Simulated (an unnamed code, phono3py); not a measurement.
# NaCl (Fm-3m): thermal conductivity with phono3py, part 4 of 5

Aim: with force constants in hand, see how mesh, solver, isotopes and boundaries change the conductivity of NaCl.

What experiment has found for this phase:
- thermal conductivity 7.1 W/m/K near room temperature (given in “Combining the AFLOW GIBBS and Elastic Libraries to efficiently and robustly screen thermo-mechanical properties of solids”, 2017, arXiv:1611.05714)
- thermal conductivity 7.1 W/m/K near room temperature (given in “Predicting the lattice thermal conductivity of solids by solving the Boltzmann transport equation: AFLOW - AAPL an automated, accurate and efficient framework”, 2017, arXiv:1611.05481)

phono3py 4.10.0; DFT LDA, scalar-relativistic, plane waves, PAW; phono3py on the unnamed code's force constants.

So far, κ at 300 K (W/m/K): step 2 (relaxation-time solution) 9.16; step 14 (solver LBTE) 11; step 15 (solver RTA with coherences (SMM19)) 9.29; step 16 (delta function Gaussian, sigma 0.05 THz) 9.21; step 17 (delta function Gaussian, sigma 0.2 THz) 8.85.

The database entry behind the starting cell differs from later determinations by our own check (an axis about 0.4 % short against later determinations), so it need not match the best structure at ambient conditions.

### Step 18. Two-phonon phase space, third order supercell 3×3×3, supercell 6×6×6

The two-phonon density of states counts the channels open to a mode, without matrix elements.

The input, phono3py.yaml:

```yaml
phono3py:
  version: "4.10.0"
  frequency_unit_conversion_factor: 15.633302
  symmetry_tolerance: 1.00000e-05

physical_unit:
  atomic_mass: "AMU"
  length: "angstrom"

space_group:
  type: "Fm-3m"
  number: 225
  Hall_symbol: "-F 4 2 3"

primitive_matrix:
- [  1.000000000000000,  0.000000000000000,  0.000000000000000 ]
- [  0.000000000000000,  1.000000000000000,  0.000000000000000 ]
- [  0.000000000000000,  0.000000000000000,  1.000000000000000 ]

supercell_matrix:
- [   3,   0,   0 ]
- [   0,   3,   0 ]
- [   0,   0,   3 ]

# [primitive_cell block left out]
unit_cell:
  lattice:
  - [     0.000000000000000,     2.732195184000000,     2.732195184000000 ] # a
  - [     2.732195184000000,     0.000000000000000,     2.732195184000000 ] # b
  - [     2.732195184000000,     2.732195184000000,     0.000000000000000 ] # c
  points:
  - symbol: Na # 1
    coordinates: [  0.000000000000000,  0.000000000000000,  0.000000000000000 ]
    mass: 22.989769
    reduced_to: 1
  - symbol: Cl # 2
    coordinates: [  0.500000000000000,  0.500000000000000,  0.500000000000000 ]
    mass: 35.450000
    reduced_to: 2

# [supercell block left out]
phonon_supercell_matrix:
- [   6,   0,   0 ]
- [   0,   6,   0 ]
- [   0,   0,   6 ]

# [phonon_primitive_cell block left out]
# [phonon_supercell block left out]
nac:
  born_effective_charge:
  - # 1 (Na)
    - [  1.071734478313950,  0.000000000000000,  0.000000000000000 ]
    - [  0.000000000000000,  1.071734478313950,  0.000000000000000 ]
    - [  0.000000000000000,  0.000000000000000,  1.071734478313950 ]
  - # 2 (Cl)
    - [ -1.071734478313950,  0.000000000000000,  0.000000000000000 ]
    - [  0.000000000000000, -1.071734478313950,  0.000000000000000 ]
    - [  0.000000000000000,  0.000000000000000, -1.071734478313950 ]
  dielectric_constant:
    - [  2.667228627489621,  0.000000000000000,  0.000000000000000 ]
    - [  0.000000000000000,  2.667228627489621,  0.000000000000000 ]
    - [  0.000000000000000,  0.000000000000000,  2.667228627489621 ]
  unit_conversion_factor: 14.399645
```

The run is started by

```sh
phono3py phono3py.yaml --mesh 23 23 23 --jdos --gp 0 --num-freq-points 80
```

What it wrote:

```text
[banner, memory and clock lines left out]
Rust backend (phonors) using rayon (8 threads).
Running in phono3py.load mode.
Spglib version 2.8.0
----------------------------- General settings -----------------------------
Run mode: jdos
HDF5 data compression filter: gzip
Crystal structure was read from "phono3py.yaml".
Supercell (dim): [3 3 3]
Phonon supercell (dim-fc2): [6 6 6]
Primitive matrix:
  [1. 0. 0.]
  [0. 1. 0.]
  [0. 0. 1.]
Spacegroup: Fm-3m (225)
Use -v option to watch primitive cell, unit cell, and supercell structures.
NAC parameters were read from "phono3py.yaml".
fc3 was read from "fc3.hdf5".
fc2 was read from "fc2.hdf5".
----------------------------- Force constants ------------------------------
Max drift of fc3: 0.00000000 (zzz) 0.00000000 (zzz) 0.00000000 (zzz)
Max drift of fc2: 0.00000000 (xx) 0.00000000 (xx)
--------------------------- Calculation settings ---------------------------
Non-analytical term correction (NAC): True
NAC unit conversion factor:  14.39964
BZ integration: Tetrahedron-method
Cutoff frequency: 0.01
Number of frequency sampling points: 80
Mesh sampling: [ 23 23 23 ]
Generating grid system ... [ 23 23 23 ]
  PRB 50, 13035(R) (1994), PRB 55, 10355 (1997)
  G-cutoff distance: 1.21, Number of G-points: 307, Lambda: 0.21
--------------------------------- Joint DOS ---------------------------------
Running harmonic phonon calculations...
======================= Grid point 0 (1/1) =======================
q-point: ( 0.00  0.00  0.00)
Number of triplets: 364
Frequency
  -0.000
  -0.000
  -0.000
   5.645
   5.645
   5.645
Tetrahedron method is used.
Calculations at 80 frequency points are divided into 8 batches.
1/8: [ 1  2  3  4  5  6  7  8  9 10]
2/8: [11 12 13 14 15 16 17 18 19 20]
3/8: [21 22 23 24 25 26 27 28 29 30]
4/8: [31 32 33 34 35 36 37 38 39 40]
5/8: [41 42 43 44 45 46 47 48 49 50]
6/8: [51 52 53 54 55 56 57 58 59 60]
7/8: [61 62 63 64 65 66 67 68 69 70]
8/8: [71 72 73 74 75 76 77 78 79 80]
JDOS is written into "jdos-m232323-g0.dat".
```

Run time: 5.7 s. Hardware: 8 threads of Arm Neoverse N1, shared host; peak memory 0.25 GiB.

Joint density of states at Gamma against frequency; read off at these points:

| frequency (THz) | absorption class (1/THz) | decay class (1/THz) |
| --- | --- | --- |
| 0.00 | 0.0503 | 0 |
| 0.21 | 10.1 | 4.4e-4 |
| 0.41 | 9.07 | 0.00176 |
| 0.82 | 9.66 | 0.00992 |
| 1.03 | 10.6 | 0.0166 |
| 1.23 | 7.98 | 0.0256 |
| 1.64 | 9.84 | 0.0483 |
| 1.85 | 8.63 | 0.0613 |
| 2.26 | 8.77 | 0.0981 |
| 2.67 | 6.40 | 0.141 |
| 3.08 | 4.88 | 0.195 |
| 3.49 | 3.70 | 0.267 |
| 3.90 | 1.68 | 0.360 |
| 4.31 | 1.08 | 0.483 |
| 4.72 | 0.710 | 0.669 |
| 5.34 | 0.371 | 0.986 |
| 5.75 | 0.273 | 1.10 |
| 6.16 | 0.200 | 1.29 |
| 6.57 | 0.135 | 1.82 |
| 6.98 | 0.0807 | 4.32 |
| 7.39 | 0.0343 | 4.36 |
| 7.80 | 0 | 4.84 |
| 8.42 | 0 | 8.34 |
| 8.83 | 0 | 6.16 |
| 9.24 | 0 | 7.68 |
| 9.65 | 0 | 8.16 |
| 10.06 | 0 | 6.83 |
| 10.47 | 0 | 6.16 |
| 10.88 | 0 | 3.73 |
| 11.50 | 0 | 4.55 |
| 11.91 | 0 | 4.30 |
| 12.32 | 0 | 1.95 |
| 12.73 | 0 | 1.01 |
| 13.14 | 0 | 0.756 |
| 13.55 | 0 | 0.505 |
| 13.97 | 0 | 0.163 |
| 14.38 | 0 | 0.131 |
| 14.99 | 0 | 0.0961 |
| 15.40 | 0 | 0.0739 |
| 15.81 | 0 | 0.0487 |
| 16.22 | 0 | 0 |

Distinct peaks of the joint density of states at Gamma (absorption class) stand at 1.03 and 1.64 THz; the one at 1.03 THz is strongest.

### Step 19. Without the dipole term, third order supercell 3×3×3, supercell 6×6×6

Dropping the dipole term tests how much its part of the interpolation matters for κ.

phono3py.yaml is that of step 18.

The run is started by

```sh
phono3py phono3py.yaml --mesh 19 19 19 --br --isotope --nonac --ts 100 300 600
```

What it wrote:

```text
Rust backend (phonors) using rayon (8 threads).
Running in phono3py.load mode.
Spglib version 2.8.0
----------------------------- General settings -----------------------------
Run mode: conductivity-RTA
HDF5 data compression filter: gzip
Crystal structure was read from "phono3py.yaml".
Supercell (dim): [3 3 3]
Phonon supercell (dim-fc2): [6 6 6]
Primitive matrix:
  [1. 0. 0.]
  [0. 1. 0.]
  [0. 0. 1.]
Spacegroup: Fm-3m (225)
Use -v option to watch primitive cell, unit cell, and supercell structures.
fc3 was read from "fc3.hdf5".
fc2 was read from "fc2.hdf5".
----------------------------- Force constants ------------------------------
Max drift of fc3: 0.00000000 (zzz) 0.00000000 (zzz) 0.00000000 (zzz)
Max drift of fc2: 0.00000000 (xx) 0.00000000 (xx)
--------------------------- Calculation settings ---------------------------
BZ integration: Tetrahedron-method
Temperature:  100.0  300.0  600.0
Cutoff frequency: 0.01
Mesh sampling: [ 19 19 19 ]
Generating grid system ... [ 19 19 19 ]
fc3-r2q-transformation over three atoms: True
--------------------------- Phonon calculations ----------------------------
Running harmonic phonon calculations...
-------------------- Lattice thermal conductivity (RTA) --------------------
Running heat capacity calculations...
Running velocity calculations...
Running isotope scattering calculations with tetrahedron method...
======================= Grid point 0 (1/220) =======================
q-point: ( 0.00  0.00  0.00)
Boundary mean free path (millimeter): 1000.000
Mass variance parameters: 0.00e+00 5.83e-04
Number of triplets: 220
Frequency     group velocity (x, y, z)     |gv|
  -0.000   (   0.000    0.000    0.000)    0.000
  -0.000   (   0.000    0.000    0.000)    0.000
  -0.000   (   0.000    0.000    0.000)    0.000
   5.645   (   0.000    0.000    0.000)    0.000
   5.645   (   0.000    0.000    0.000)    0.000
   5.645   (   0.000    0.000    0.000)    0.000
======================= Grid point 1 (2/220) =======================
q-point: ( 0.05  0.00  0.00)
Boundary mean free path (millimeter): 1000.000
Mass variance parameters: 0.00e+00 5.83e-04
Number of triplets: 670
Frequency     group velocity (x, y, z)     |gv|
   0.528   ( -18.086   18.086   18.086)   31.327
   0.528   ( -18.086   18.086   18.086)   31.327
   0.756   ( -26.042   26.042   26.042)   45.107
   5.637   (   0.668   -0.668   -0.668)    1.156
   5.637   (   0.668   -0.668   -0.668)    1.156
   6.110   ( -28.957   28.957   28.957)   50.155
[217 grid points left out]
======================= Grid point 1647 (220/220) =======================
q-point: (-0.26  0.47  0.21)
Boundary mean free path (millimeter): 1000.000
Mass variance parameters: 0.00e+00 5.83e-04
Number of triplets: 1810
Frequency     group velocity (x, y, z)     |gv|
   3.371   (  -5.073   13.979   -0.000)   14.871
   3.473   (   1.379  -13.715    0.000)   13.784
   4.427   (  -1.553    9.708   -0.000)    9.831
   5.151   (  -0.339   -6.520    0.000)    6.529
   6.089   (   2.411    3.026   -0.000)    3.869
   6.127   (   0.707   -2.976    0.000)    3.058
=================== End of collection of collisions ===================
----------- Thermal conductivity (W/m-k) with tetrahedron method -----------
#  T(K)        xx         yy         zz         yz         xz         xy
  100.0      26.536     26.536     26.536     -0.000     -0.000      0.000
  300.0       9.219      9.219      9.219     -0.000     -0.000      0.000
  600.0       4.700      4.700      4.700     -0.000     -0.000      0.000

Thermal conductivity related properties were written into
"kappa-m191919.hdf5".
Summary of calculation was written in "phono3py.yaml".
```

The job ended after 45 s (8 threads; peak memory 0.25 GiB).

This step gave:

| Quantity | Value |
| --- | --- |
| κ at 300 K | 9.219 W/m/K |
| κ xx, yy, zz at 300 K | 9.219, 9.219, 9.219 W/m/K |

W/m/K. Kappa, by row:

| T (K) | xx | yy | zz | yz | xz | xy |
| --- | --- | --- | --- | --- | --- | --- |
| 100 | 26.54 | 26.54 | 26.54 | 0 | 0 | 0 |
| 300 | 9.219 | 9.219 | 9.219 | 0 | 0 | 0 |
| 600 | 4.7 | 4.7 | 4.7 | 0 | 0 | 0 |

κ at 300 K goes from 9.16 to 9.22 W/(m K). Only the interpolation between the solved wavevectors changes, and the fewer these are, the more it matters.

### Step 20. A changed mass, third order supercell 3×3×3, supercell 6×6×6

Changing one mass at fixed force constants separates the effect of mass from that of bonding.

phono3py.yaml is that of step 19.

The run is started by

```sh
phono3py phono3py.yaml --mesh 19 19 19 --br --mass 22.990 28.360 --ts 100 300 600
```

What it wrote:

```text
[banner, memory and clock lines left out]
Rust backend (phonors) using rayon (8 threads).
Running in phono3py.load mode.
Spglib version 2.8.0
----------------------------- General settings -----------------------------
Run mode: conductivity-RTA
HDF5 data compression filter: gzip
Crystal structure was read from "phono3py.yaml".
Supercell (dim): [3 3 3]
Phonon supercell (dim-fc2): [6 6 6]
Primitive matrix:
  [1. 0. 0.]
  [0. 1. 0.]
  [0. 0. 1.]
Spacegroup: Fm-3m (225)
Use -v option to watch primitive cell, unit cell, and supercell structures.
NAC parameters were read from "phono3py.yaml".
fc3 was read from "fc3.hdf5".
fc2 was read from "fc2.hdf5".
----------------------------- Force constants ------------------------------
Max drift of fc3: 0.00000000 (zzz) 0.00000000 (zzz) 0.00000000 (zzz)
Max drift of fc2: 0.00000000 (xx) 0.00000000 (xx)
--------------------------- Calculation settings ---------------------------
Non-analytical term correction (NAC): True
NAC unit conversion factor:  14.39964
BZ integration: Tetrahedron-method
Temperature:  100.0  300.0  600.0
Cutoff frequency: 0.01
Mesh sampling: [ 19 19 19 ]
Generating grid system ... [ 19 19 19 ]
fc3-r2q-transformation over three atoms: True
--------------------------- Phonon calculations ----------------------------
  PRB 50, 13035(R) (1994), PRB 55, 10355 (1997)
  G-cutoff distance: 1.21, Number of G-points: 307, Lambda: 0.21
Running harmonic phonon calculations...
-------------------- Lattice thermal conductivity (RTA) --------------------
Running heat capacity calculations...
Running velocity calculations...
======================= Grid point 0 (1/220) =======================
q-point: ( 0.00  0.00  0.00)
Boundary mean free path (millimeter): 1000.000
Number of triplets: 220
Frequency     group velocity (x, y, z)     |gv|
  -0.000   (   0.000    0.000    0.000)    0.000
  -0.000   (   0.000    0.000    0.000)    0.000
   0.000   (   0.000    0.000    0.000)    0.000
   5.916   (   0.000    0.000    0.000)    0.000
   5.916   (   0.000    0.000    0.000)    0.000
   5.916   (   0.000    0.000    0.000)    0.000
======================= Grid point 1 (2/220) =======================
q-point: ( 0.05  0.00  0.00)
Boundary mean free path (millimeter): 1000.000
Number of triplets: 670
Frequency     group velocity (x, y, z)     |gv|
   0.556   ( -19.162   19.162   19.162)   33.190
   0.556   ( -19.162   19.162   19.162)   33.190
   0.809   ( -27.861   27.861   27.861)   48.257
   5.900   (   1.104   -1.104   -1.104)    1.911
   5.900   (   1.104   -1.104   -1.104)    1.911
   8.452   (   1.376   -1.376   -1.376)    2.383
[217 grid points left out]
======================= Grid point 1647 (220/220) =======================
q-point: (-0.26  0.47  0.21)
Boundary mean free path (millimeter): 1000.000
Number of triplets: 1810
Frequency     group velocity (x, y, z)     |gv|
   3.602   (  -4.005   14.240   -0.000)   14.792
   3.705   (   1.438  -12.938    0.000)   13.017
   4.891   (  -3.543   24.255   -0.000)   24.512
   5.185   (   0.400  -21.661    0.000)   21.665
   6.432   (   2.917    3.476   -0.000)    4.537
   6.479   (   0.558   -3.640    0.000)    3.682
=================== End of collection of collisions ===================
----------- Thermal conductivity (W/m-k) with tetrahedron method -----------
#  T(K)        xx         yy         zz         yz         xz         xy
  100.0      34.006     34.006     34.006     -0.000     -0.000      0.000
  300.0      11.275     11.275     11.275     -0.000     -0.000      0.000
  600.0       5.652      5.652      5.652     -0.000     -0.000      0.000

Thermal conductivity related properties were written into
"kappa-m191919.hdf5".
Summary of calculation was written in "phono3py.yaml".
```

Run time: 41 s. Hardware: 8 threads; peak memory 0.25 GiB.

Numbers from this step:

```yaml
kappa_at_300_k: 11.27 W/m/K
kappa_xx_yy_zz_at_300_k: 11.27, 11.27, 11.27 W/m/K
```

W/m/K. Kappa, by row:

| T (K) | xx | yy | zz | yz | xz | xy |
| --- | --- | --- | --- | --- | --- | --- |
| 100 | 34.01 | 34.01 | 34.01 | 0 | 0 | 0 |
| 300 | 11.27 | 11.27 | 11.27 | 0 | 0 | 0 |
| 600 | 5.652 | 5.652 | 5.652 | 0 | 0 | 0 |

Without isotope scattering in either run, κ at 300 K goes from 9.56 to 11.3 W/(m K).

### Step 21. Mass disorder, third order supercell 3×3×3, supercell 6×6×6

A typed mass variance takes the place of the natural one on the sites of one element, as a model of more or less disorder.

phono3py.yaml is that of step 20.

The run is started by

```sh
phono3py phono3py.yaml --mesh 19 19 19 --br --isotope --mv 0 0.01 --ts 100 150 200 300 400 500 600 800
```

What it wrote:

```text
[banner, memory and clock lines left out]
Rust backend (phonors) using rayon (8 threads).
Running in phono3py.load mode.
Spglib version 2.8.0
----------------------------- General settings -----------------------------
Run mode: conductivity-RTA
HDF5 data compression filter: gzip
Crystal structure was read from "phono3py.yaml".
Supercell (dim): [3 3 3]
Phonon supercell (dim-fc2): [6 6 6]
Primitive matrix:
  [1. 0. 0.]
  [0. 1. 0.]
  [0. 0. 1.]
Spacegroup: Fm-3m (225)
Use -v option to watch primitive cell, unit cell, and supercell structures.
NAC parameters were read from "phono3py.yaml".
fc3 was read from "fc3.hdf5".
fc2 was read from "fc2.hdf5".
----------------------------- Force constants ------------------------------
Max drift of fc3: 0.00000000 (zzz) 0.00000000 (zzz) 0.00000000 (zzz)
Max drift of fc2: 0.00000000 (xx) 0.00000000 (xx)
--------------------------- Calculation settings ---------------------------
Non-analytical term correction (NAC): True
NAC unit conversion factor:  14.39964
BZ integration: Tetrahedron-method
Temperature:  100.0  150.0  200.0  300.0  400.0 ... 800.0
Cutoff frequency: 0.01
Mesh sampling: [ 19 19 19 ]
Generating grid system ... [ 19 19 19 ]
fc3-r2q-transformation over three atoms: True
--------------------------- Phonon calculations ----------------------------
  PRB 50, 13035(R) (1994), PRB 55, 10355 (1997)
  G-cutoff distance: 1.21, Number of G-points: 307, Lambda: 0.21
Running harmonic phonon calculations...
-------------------- Lattice thermal conductivity (RTA) --------------------
Running heat capacity calculations...
Running velocity calculations...
Running isotope scattering calculations with tetrahedron method...
======================= Grid point 0 (1/220) =======================
q-point: ( 0.00  0.00  0.00)
Boundary mean free path (millimeter): 1000.000
Mass variance parameters: 0.00e+00 1.00e-02
Number of triplets: 220
Frequency     group velocity (x, y, z)     |gv|
  -0.000   (   0.000    0.000    0.000)    0.000
  -0.000   (   0.000    0.000    0.000)    0.000
  -0.000   (   0.000    0.000    0.000)    0.000
   5.645   (   0.000    0.000    0.000)    0.000
   5.645   (   0.000    0.000    0.000)    0.000
   5.645   (   0.000    0.000    0.000)    0.000
======================= Grid point 1 (2/220) =======================
q-point: ( 0.05  0.00  0.00)
Boundary mean free path (millimeter): 1000.000
Mass variance parameters: 0.00e+00 1.00e-02
Number of triplets: 670
Frequency     group velocity (x, y, z)     |gv|
   0.521   ( -17.960   17.960   17.960)   31.108
   0.521   ( -17.960   17.960   17.960)   31.108
   0.758   ( -26.103   26.103   26.103)   45.212
   5.630   (   1.036   -1.036   -1.036)    1.794
   5.630   (   1.036   -1.036   -1.036)    1.794
   8.066   (   1.215   -1.215   -1.215)    2.104
[217 grid points left out]
======================= Grid point 1647 (220/220) =======================
q-point: (-0.26  0.47  0.21)
Boundary mean free path (millimeter): 1000.000
Mass variance parameters: 0.00e+00 1.00e-02
Number of triplets: 1810
Frequency     group velocity (x, y, z)     |gv|
   3.406   (  -3.579   13.709   -0.000)   14.169
   3.507   (   1.395  -12.486    0.000)   12.564
   4.417   (  -2.293    9.247   -0.000)    9.527
   5.135   (  -0.617   -6.753    0.000)    6.781
   6.084   (   2.338    2.874   -0.000)    3.705
   6.122   (   0.468   -3.021    0.000)    3.057
=================== End of collection of collisions ===================
----------- Thermal conductivity (W/m-k) with tetrahedron method -----------
#  T(K)        xx         yy         zz         yz         xz         xy
  100.0      13.474     13.474     13.474     -0.000     -0.000      0.000
  150.0      10.103     10.103     10.103     -0.000     -0.000      0.000
  200.0       8.278      8.278      8.278     -0.000     -0.000      0.000
  300.0       6.200      6.200      6.200     -0.000     -0.000      0.000
  400.0       5.004      5.004      5.004     -0.000     -0.000      0.000
  500.0       4.212      4.212      4.212     -0.000     -0.000      0.000
  600.0       3.644      3.644      3.644     -0.000     -0.000      0.000
  800.0       2.880      2.880      2.880     -0.000     -0.000      0.000

Thermal conductivity related properties were written into
"kappa-m191919.hdf5".
Summary of calculation was written in "phono3py.yaml".
```

Wall time 45 s (8 threads); peak memory 0.25 GiB.

This step gave:

* κ at 300 K: 6.2 W/m/K
* κ xx, yy, zz at 300 K: 6.2, 6.2, 6.2 W/m/K

W/m/K. Kappa, by row:

| T (K) | xx | yy | zz | yz | xz | xy |
| --- | --- | --- | --- | --- | --- | --- |
| 100 | 13.47 | 13.47 | 13.47 | 0 | 0 | 0 |
| 150 | 10.1 | 10.1 | 10.1 | 0 | 0 | 0 |
| 200 | 8.278 | 8.278 | 8.278 | 0 | 0 | 0 |
| 300 | 6.2 | 6.2 | 6.2 | 0 | 0 | 0 |
| 400 | 5.004 | 5.004 | 5.004 | 0 | 0 | 0 |
| 500 | 4.212 | 4.212 | 4.212 | 0 | 0 | 0 |
| 600 | 3.644 | 3.644 | 3.644 | 0 | 0 | 0 |
| 800 | 2.88 | 2.88 | 2.88 | 0 | 0 | 0 |

κ at 300 K goes from 9.16 in the base run to 6.2 W/(m K).

(Continued in part 5 of 5.)

[Logs are printed without paths, hosts, clocks, repeated set-up lines and the standing remarks that a program may print on its own settings, such as how far it seeks lower states.]

[Hosts, paths, dates, database ids (printed as entryN), source tags and the programs' standing remarks are cut or masked in the printed files.]

[A step with changed settings may run another functional than the one named; its input shows which.]

[Pressures of single members of a volume series are the stress at the run's cutoff; with an incomplete basis they can lie off −dE/dV of the same runs, and they are not shown converged.]
